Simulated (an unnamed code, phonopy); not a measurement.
## Pt: free energy at 0 K against volume, fitted and tested on a withheld row

System: Pt, 1 Pt in the cell, space group Fm-3m. From the study “Grüneisen parameters and expansion of Pt (Fm-3m)”.

Method: DFT LDA, scalar-relativistic, plane waves, PAW; PAW set soft_1 (unnamed code). Settings shared by all rows: cutoff 420 eV.

The table, with one value held back:

```tsv
volume (Å³/atom)	free energy at 0 K (meV/atom)
14.312	15.98
14.533	4.71
14.754	?
14.976	2.67
15.197	10.68
15.492	29.49
```

Choose a law, fit it, and give the withheld free energy at 0 K (volume = 14.754 Å³/atom).

**Law.** Energy against volume follows the Birch–Murnaghan form, which is a polynomial in the Eulerian strain: second order (which fixes B′ at 4), a parabola in t = (V/14.976)^(−2/3) − 1. In symbols, E = c0 + c1 t + c2 t², with free energy at 0 K in meV/atom.

**Fit.** Least squares on 5 rows gives c0 = 2.6563, c1 = -515.428 and c2 = 30848.1.

```tsv
volume (Å³/atom)	t	computed	fit	computed − fit
14.312	0.030695	15.98	15.900	0.080
14.533	0.02022	4.71	4.846	-0.136
14.976	0	2.67	2.656	0.014
15.197	-0.0097185	10.68	10.579	0.101
15.492	-0.02233	29.49	29.548	-0.058
```

The slope vanishes at t = 0.008354, so the minimum lies at V = 14.976 × (1 + t)^(−3/2) = 14.79 Å³/atom. There B = V d²E/dV² = (4/9)(1 + t)² (d²E/dt²) / V = 302 GPa.

**Prediction.** At volume = 14.754 Å³/atom, t = 0.010006, so the law predicts 0.587 meV/atom. The computed value is 0.50 meV/atom, 0.087 below the prediction. The row lies between fitted rows, so this is an interpolation. The miss is about equal to the rms residual of the fit, 0.088.

Measured cost of this study's runs, whether or not they are used above (unnamed code, LDA, Pt, 1 atom, cutoff 420 eV), all on 8 threads of Arm Neoverse V2, shared host:

| run | k-mesh | q-mesh | runs | wall time |
| --- | --- | --- | --- | --- |
| SCF | 8×8×8 | – | 1 | 0.73 s |
| cell relaxation | 18×18×18 | – | 1 | 1.9 s |
| cell relaxation | 20×20×20 | – | 1 | 1.8 s |
| DFPT phonons | 20×20×20 | 4×4×4 | 6 | 75 to 78 s each |
| SCF | 20×20×20 | – | 5 | 0.55 to 1 s each |

[Logs are printed without paths, hosts, clocks, repeated set-up lines and the standing remarks that a program may print on its own settings, such as how far it seeks lower states.]

[Hosts, paths, dates, database ids (printed as entryN), source tags and the programs' standing remarks are cut or masked in the printed files.]

[A step with changed settings may run another functional than the one named; its input shows which.]
